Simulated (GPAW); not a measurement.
## InS (Pnnm): one start, several treatments of the self-energy

Aim: compare treatments of exchange, screening and correlation for the gap of InS (Pnnm).

Method: LDA and many-body steps on it, plane waves, in GPAW 26.7.0.

The database entry behind the starting cell differs from later determinations by our own check (old, unrefined inner coordinates), so it need not match the best structure at ambient conditions.

## (1) Starting point

It takes space group Pnnm (No. 58, orthorhombic). Conventional cell: a = 4.443 Å, b = 10.642 Å, c = 3.940 Å, α = 90.00°, β = 90.00°, γ = 90.00°. Nearest to In lie 3 S at 2.56 to 2.58 Å and 1 In at 2.80 Å. S has 3 In at 2.56 to 2.58 Å nearest. Farther neighbours and most contacts between anions are not listed.

As a file:

```cif
data_structure
_symmetry_space_group_name_H-M 'Pnnm'
_symmetry_Int_Tables_number 58
_cell_length_a 4.4430
_cell_length_b 10.6420
_cell_length_c 3.9400
_cell_angle_alpha 90.000
_cell_angle_beta 90.000
_cell_angle_gamma 90.000
_cell_volume 186.29
loop_
_atom_site_label
_atom_site_type_symbol
_atom_site_symmetry_multiplicity
_atom_site_Wyckoff_symbol
_atom_site_fract_x
_atom_site_fract_y
_atom_site_fract_z
_atom_site_occupancy
In1 In 4 g 0.12500 0.12100 0.00000 1
S1 S 4 g 0.99500 0.35500 0.00000 1
```

The cell and positions come from the Crystallography Open Database and are kept as given unless a step says otherwise.

## (2) Empty states on the mesh, 4×2×4 mesh, 159 bands

This step: GPAW 26.7.0; DFT, LDA, plane waves, PAW.

The sums over transitions need many empty states on a uniform mesh; this step solves for them.

Input file run.py:

```python
import json
import numpy as np
from gpaw.mpi import world
from gpaw import GPAW

calc = GPAW('gs.gpw').fixed_density(kpts={'size': (4, 2, 4), 'gamma': True},
    nbands=185,
    convergence={'bands': 159},
    txt='nscf.txt')
calc.write('full.gpw', mode='all')
res = {}
kpts = calc.get_ibz_k_points()
res['kpts'] = kpts
res['eigenvalues'] = [calc.get_eigenvalues(kpt=k) for k in range(len(kpts))]
res['n_electrons'] = calc.get_number_of_electrons()

if world.rank == 0:
    with open('result.json', 'w') as f:
        json.dump(res, f, default=lambda x: x.tolist())
```

Launch:

```bash
$ mpirun -n 4 gpaw python run.py
```

Numbers of over 12 decimals in the logs are rounded to 6 here.

The log of the run:

```text
Diagonalizing LCAO Hamiltonian
Converting LCAO to pw mode
convergence criteria:
- Maximum integral of absolute [eigenst]ate change: 4e-08 eV^2 / valence electron
maximum number of iterations: 100

SCF iterations
|iter     |     time |      energy | eigst |  dens |
|iter:   1|  |             | +3.64 |       |
|iter:   2|  |             | +2.41 |       |
|iter:   3|  |             | +1.36 |       |
[...]
|iter:  13|  |             | -6.56 |       |
|iter:  14|  |             | -7.09 |       |
|iter:  15|  |             | -7.47c|       |
SCF steps: 15
  __  _  _
 | _ |_)|_||  |
 |__||  | ||/\| - 26.7.0

Input parameters:
  mode=PW(ecut=450.000000),
  convergence={'bands': 159},
  gpts=array([24, 54, 20]),
  kpts=MonkhorstPack(size=(4, 2, 4), gamma=True),
  maxiter=100,
  nbands=185,
  occupations=Occupations(name='fermi-dirac', width=0.001, fixmagmom=False),
  parallel={},
  xc=XC(name='LDA')
# Writing to full.gpw (mode='all')
  [... matrices ...]

timing:  # [seconds]
  Total: 0.081  # ━━━━━━━━━━━━━━━━━━━━━━━━━━━━━━━━━━━━━━━━━━━━━━━━━━━━━━━━━━━
```

The job ended after 2.1 min (4 MPI ranks of Arm Neoverse V1, shared host; peak memory 1.2 GiB).

This step gave:

| Property | Result |
| --- | --- |
| gap | 1.027 eV |
| k of the valence top | 0.5, 0.5, 0 |
| k of the conduction bottom | 0.5, 0.5, 0.5 |
| least direct gap | 1.806 eV |
| k points computed | 18 |
| lowest point of the top converged band, above the valence top | 36.20 eV |

On this mesh the gap is 1.027 eV.

## (3) G0W0, Godby-Needs plasmon pole

Now the one-shot GW correction: screening in the RPA, then the self-energy of the levels asked for.

This step: G0W0 with a vertex from the rALDA kernel on LDA, plane waves, PAW.

Input file run.py:

```python
import json
import numpy as np
from gpaw.mpi import world
from gpaw.response.g0w0 import G0W0

gw = G0W0('full.gpw',
    filename='gw',
    kpts=[0, 15, 17],
    bands=(36, 40),
    ecut=50,
    nbands=149,
    integrate_gamma='WS',
    ppa=True,
    xc='rALDA',
    fxc_mode=None,
    fxc_modes=['GWP', 'GWS', 'GWG'],
    do_GW_too=True)
gw.calculate()
res = {mode: {k: v for k, v in r.items() if k != 'sigma_eskwn'}
       for mode, r in gw.all_results.items()}

if world.rank == 0:
    with open('result.json', 'w') as f:
        json.dump(res, f, default=lambda x: x.tolist())
```

Launch:

```bash
$ mpirun -n 4 gpaw python run.py
```

The log of the run:

```text
Using integrator: PointIntegrator
FrequencyGridDescriptor(from 0.000+0.000j to 0.000+27.211j eV, 2 points)
Nonperiodic BCs:  [False False False]
Using integrator: PointIntegrator
FrequencyGridDescriptor(from 0.000+0.000j to 0.000+27.211j eV, 2 points)
Nonperiodic BCs:  [False False False]
  ___  _ _ _
 |   || | | |
 | | || | | |
 |__ ||_____|
 |___|

BZ k-points: Symmetries present (total): 4

  [... matrices ...]
32 k-points: 4 x 2 x 4 Monkhorst-Pack grid + [1/8,1/4,1/8]
18 k-points in the irreducible part of the Brillouin zone
       k-points in crystal coordinates                weights
   0:     0.00000000    0.00000000    0.00000000          1/32
   1:     0.00000000    0.00000000    0.25000000          2/32
   2:     0.00000000    0.00000000    0.50000000          1/32
   3:     0.00000000    0.50000000    0.00000000          1/32
   4:     0.00000000    0.50000000    0.25000000          2/32
   5:     0.00000000    0.50000000    0.50000000          1/32
   6:     0.25000000    0.00000000    0.00000000          2/32
   7:     0.25000000    0.00000000    0.25000000          4/32
   8:     0.25000000    0.00000000    0.50000000          2/32
   9:     0.25000000    0.50000000    0.00000000          2/32
          ...
  17:     0.50000000    0.50000000    0.50000000          1/32

Distributing spins, k-points and bands (1 x 3 x 4) over 4 processes
Number of blocks: 1

Quasi particle states:
k-points (IBZ indices): [0, 15, 17]
Band range: (36, 40)
  [... matrices ...]
Computational parameters:
Plane wave cut-off: 50 eV
Number of bands: 149
Coulomb cutoff: None
Broadening: 0.1 eV

fxc modes: GW, GWG, GWP, GWS
Kernel: rALDA
Using Godby-Needs plasmon-pole approximation:
  Fitting energy: i*E0, E0 = 1.000 Hartree
Summing all q:

Calculating screened Coulomb potential
No Coulomb truncation
FrequencyGridDescriptor(from 0.000+0.000j to 0.000+27.211j eV, 2 points)
Removing empty qpoint cache files...

Calculating chi0 body with:
    Ground state adapter containing:
    Number of spins: 1
    Number of kpoints: 32
    Number of irreducible kpoints: 18
    Number of completely occupied states: 38
    Number of partially occupied states: 38
    Occupied states memory: 15.029296875 M / cpu

    Linear response parametrization:
    q_c: [0.0, 0.0, 0.0]
    Number of frequency points: 2
    Planewave cutoff: 50.0
    Number of bands: 149
    Number of planewaves: 149
    Broadening (eta): 1e-06
    comm.size: 4
    kncomm.size: 4
    blockcomm.size: 1

    Memory estimate of potentially large arrays:
        chi0_wGG: 0.677521 M / cpu
Integrating chi0 body.

Symmetries of q_c:
    Direct symmetries (Uq -> q): 4
    Indirect symmetries (TUq -> q): 0
In total 4 allowed symmetries.

  [... matrices ...]
18 groups of equivalent kpoints. 43.75% reduction.

Integral kind: response function
Integrating chi0 head and wings.

Symmetries of q_c:
    Direct symmetries (Uq -> q): 4
    Indirect symmetries (TUq -> q): 0
In total 4 allowed symmetries.

  [... matrices ...]
18 groups of equivalent kpoints. 43.75% reduction.

Integral kind: response function wings
Calculating rALDA kernel at 50.0 eV cutoff
q point 0 complete
q point 1 complete
q point 2 complete
q point 3 complete
q point 4 complete
q point 5 complete
[...]
q point 13 complete
q point 14 complete
q point 15 complete
[... the further q-points ...]

Results:
f:      Occupation numbers
eps:     KS-eigenvalues [eV]
vxc:     KS vxc [eV]
exx:     Exact exchange [eV]
sigma:   Self-energies [eV]
dsigma:  Self-energy derivatives
Z:       Renormalization factors
qp:      QP-energies [eV]

k-point 0 (0): (0.000, 0.000, 0.000)                GWP
band       f     eps     vxc     exx   sigma  dsigma       Z      qp
                                                                  GWP
  36   1.000   4.148 -15.921 -18.374   2.707  -0.314   0.761   4.342
  37   1.000   4.381 -14.976 -16.378   1.761  -0.302   0.768   4.657
  38   0.000   6.497 -15.385 -11.804  -2.350  -0.273   0.786   7.463
  39   0.000   7.645 -16.044 -11.872  -2.833  -0.294   0.773   8.680
                                                                  GWS
  36   1.000   4.148 -15.921 -18.374   2.707  -0.277   0.783   4.348
  37   1.000   4.381 -14.976 -16.378   1.857  -0.264   0.791   4.741
[...]
GWG
[...]
GW
[...]
k-point 1 (15): (0.500, 0.500, 0.000)                GWP
band       f     eps     vxc     exx   sigma  dsigma       Z      qp
                                                                  GWP
[...]
GWS
[...]
GWG
[...]
GW
[...]
k-point 2 (17): (0.500, 0.500, 0.500)                GWP
band       f     eps     vxc     exx   sigma  dsigma       Z      qp
                                                                  GWP
[...]
GWS
[...]
GWG
[...]
GW
[...]
37   1.000   4.326 -14.782 -16.718   2.133  -0.284   0.779   4.479
  38   0.000   6.232 -14.521 -10.528  -2.626  -0.252   0.799   7.324
  39   0.000   6.232 -14.521 -10.528  -2.624  -0.252   0.799   7.325
```

Run time: 12 min. Hardware: 4 MPI ranks; peak memory 6.2 GiB.

This step gave:

```yaml
gap_with_the_vertex_in_the_polarisability: 1.753 eV
gap_with_the_vertex_in_the_self_energy: 1.898 eV
gap_with_the_vertex_in_both: 1.843 eV
g0w0_gap_on_the_points_computed: 1.813 eV
least_direct_g0w0_gap_on_the_computed_points: 2.473 eV
z_at_the_valence_top: 0.7845
z_at_the_conduction_bottom: 0.7986
starting_gap_on_the_mesh: 1.027 eV
k_of_the_valence_top: 0.5, 0.5, 0
k_of_the_conduction_bottom: 0.5, 0.5, 0.5
```

The gap on the mesh goes from 1.03 eV to 1.81 eV, a correction of +0.79 eV.

## (4) G0W0 with rALDA vertex

run.py, as its differences from that of step 3:

```diff
@@ -9,4 +9,4 @@
     bands=(36, 40),
-    ecut=50,
-    nbands=149,
+    ecut=30,
+    nbands=69,
     integrate_gamma='WS',
@@ -14,5 +14,3 @@
     xc='rALDA',
-    fxc_mode=None,
-    fxc_modes=['GWP', 'GWS', 'GWG'],
-    do_GW_too=True)
+    fxc_mode='GWG')
 gw.calculate()
```

Launch:

```bash
$ mpirun -n 4 gpaw python run.py
```

The log of the run:

```text
Using integrator: PointIntegrator
FrequencyGridDescriptor(from 0.000+0.000j to 0.000+27.211j eV, 2 points)
Nonperiodic BCs:  [False False False]
Using integrator: PointIntegrator
FrequencyGridDescriptor(from 0.000+0.000j to 0.000+27.211j eV, 2 points)
Nonperiodic BCs:  [False False False]
  ___  _ _ _
 |   || | | |
 | | || | | |
 |__ ||_____|
 |___|

BZ k-points: Symmetries present (total): 4

  [... matrices ...]
32 k-points: 4 x 2 x 4 Monkhorst-Pack grid + [1/8,1/4,1/8]
18 k-points in the irreducible part of the Brillouin zone
       k-points in crystal coordinates                weights
   0:     0.00000000    0.00000000    0.00000000          1/32
   1:     0.00000000    0.00000000    0.25000000          2/32
   2:     0.00000000    0.00000000    0.50000000          1/32
[...]
9:     0.25000000    0.50000000    0.00000000          2/32
          ...
  17:     0.50000000    0.50000000    0.50000000          1/32

Distributing spins, k-points and bands (1 x 3 x 4) over 4 processes
Number of blocks: 1

Quasi particle states:
k-points (IBZ indices): [0, 15, 17]
Band range: (36, 40)
  [... matrices ...]
Computational parameters:
Plane wave cut-off: 30 eV
Number of bands: 69
Coulomb cutoff: None
Broadening: 0.1 eV

fxc modes: GWG
Kernel: rALDA
Using Godby-Needs plasmon-pole approximation:
  Fitting energy: i*E0, E0 = 1.000 Hartree
Summing all q:

Calculating screened Coulomb potential
No Coulomb truncation
FrequencyGridDescriptor(from 0.000+0.000j to 0.000+27.211j eV, 2 points)
Removing empty qpoint cache files...

Calculating chi0 body with:
    Ground state adapter containing:
    Number of spins: 1
    Number of kpoints: 32
    Number of irreducible kpoints: 18
    Number of completely occupied states: 38
[...]
Number of bands: 69
    Number of planewaves: 69
    Broadening (eta): 1e-06
    comm.size: 4
    kncomm.size: 4
    blockcomm.size: 1

    Memory estimate of potentially large arrays:
        chi0_wGG: 0.145294 M / cpu
Integrating chi0 body.

Symmetries of q_c:
    Direct symmetries (Uq -> q): 4
    Indirect symmetries (TUq -> q): 0
In total 4 allowed symmetries.

  [... matrices ...]
18 groups of equivalent kpoints. 43.75% reduction.

Integral kind: response function
Integrating chi0 head and wings.

Symmetries of q_c:
    Direct symmetries (Uq -> q): 4
    Indirect symmetries (TUq -> q): 0
In total 4 allowed symmetries.

  [... matrices ...]
18 groups of equivalent kpoints. 43.75% reduction.

Integral kind: response function wings
Calculating rALDA kernel at 30.0 eV cutoff
q point 0 complete
q point 1 complete
q point 2 complete
[...]
q point 14 complete
q point 15 complete
[... the further q-points ...]

Results:
f:      Occupation numbers
eps:     KS-eigenvalues [eV]
vxc:     KS vxc [eV]
exx:     Exact exchange [eV]
sigma:   Self-energies [eV]
dsigma:  Self-energy derivatives
Z:       Renormalization factors
qp:      QP-energies [eV]

k-point 0 (0): (0.000, 0.000, 0.000)                GWG
band       f     eps     vxc     exx   sigma  dsigma       Z      qp
                                                                  GWG
  36   1.000   4.148 -15.921 -18.374   3.236  -0.289   0.776   4.757
  37   1.000   4.381 -14.976 -16.378   2.393  -0.274   0.785   5.159
  38   0.000   6.497 -15.385 -11.804  -1.509  -0.241   0.806   8.165
[...]
k-point 1 (15): (0.500, 0.500, 0.000)                GWG
band       f     eps     vxc     exx   sigma  dsigma       Z      qp
                                                                  GWG
[...]
k-point 2 (17): (0.500, 0.500, 0.500)                GWG
band       f     eps     vxc     exx   sigma  dsigma       Z      qp
                                                                  GWG
[...]
38   0.000   6.232 -14.521 -10.528  -1.853  -0.237   0.809   7.962
  39   0.000   6.232 -14.521 -10.528  -1.856  -0.237   0.809   7.960
```

It took 3 min on 4 MPI ranks; peak memory 3.5 GiB; 12 min of CPU time.

Numbers from this step:

- quasiparticle gap on the points computed: 1.925 eV
- least direct quasiparticle gap on the computed points: 2.607 eV
- Z at the valence top: 0.7929
- Z at the conduction bottom: 0.8086
- starting gap on the mesh: 1.027 eV
- k of the valence top: 0.5, 0.5, 0
- k of the conduction bottom: 0.5, 0.5, 0.5

Against G0W0 in GPAW (4×2×4 mesh, 149 bands, screening to 50 eV, Godby-Needs plasmon pole), the gap moves by +0.112 eV.

## (5) The runs together

Times are wall times on 4 MPI ranks of Arm Neoverse V1, shared host, good to a factor of about two.

```tsv
run	mesh	bands	screening cutoff (eV)	DFT gap (eV)	gap on the mesh (eV)	direct (eV)	time
G0W0, Godby-Needs plasmon pole	4×2×4	149	50	1.027	1.813	2.473	12 min
G0W0 with rALDA vertex	4×2×4	69	30	1.027	1.925	2.607	3 min
```

## (6) Summary of results

```yaml
g0w0_godby_needs_plasmon_pole: 1.813 eV
g0w0_with_ralda_vertex: 1.925 eV
known_limits: not at the basis limit; no spin-orbit coupling; coarse k mesh
```

G0W0 with rALDA vertex: +0.112 eV against G0W0, Godby-Needs plasmon pole, at other bands or cutoff, so not like for like. With the rALDA kernel as a vertex the gap is 1.75 eV (in the polarisability), 1.90 eV (in the self-energy) and 1.84 eV (in both), against 1.81 eV without. Bands and cutoff are finite, so the gap is not at the basis limit. The miss can reach some tenths of an eV and take either sign; the mesh is an error of its own. These stock PAW sets were not made for GW. In the G0W0 runs levels were corrected at 3 k points alone, so a gap called «on the mesh» is the least over those, and an edge elsewhere would be missed. The 4×2×4 mesh is coarse for this cell, which bears on the long-range parts of exchange and screening. Mesh or cutoff lie under what a gap needs, so these runs test behaviour and cost; their gaps are not to be quoted. The many-body steps are scalar-relativistic: spin-orbit coupling is not in them.

[Paths, hosts, dates, memory and timing lines, banners, echoed tables and standing remarks are left out of the program output.]

[Logs are printed without paths, hosts, clocks, repeated set-up lines and the standing remarks that a program may print on its own settings, such as how far it seeks lower states.]

[Runs of the session that timed out or met a known fault of the program may be left out.]

[Hosts, paths, dates, database ids (printed as entryN), source tags and the programs' standing remarks are cut or masked in the printed files.]
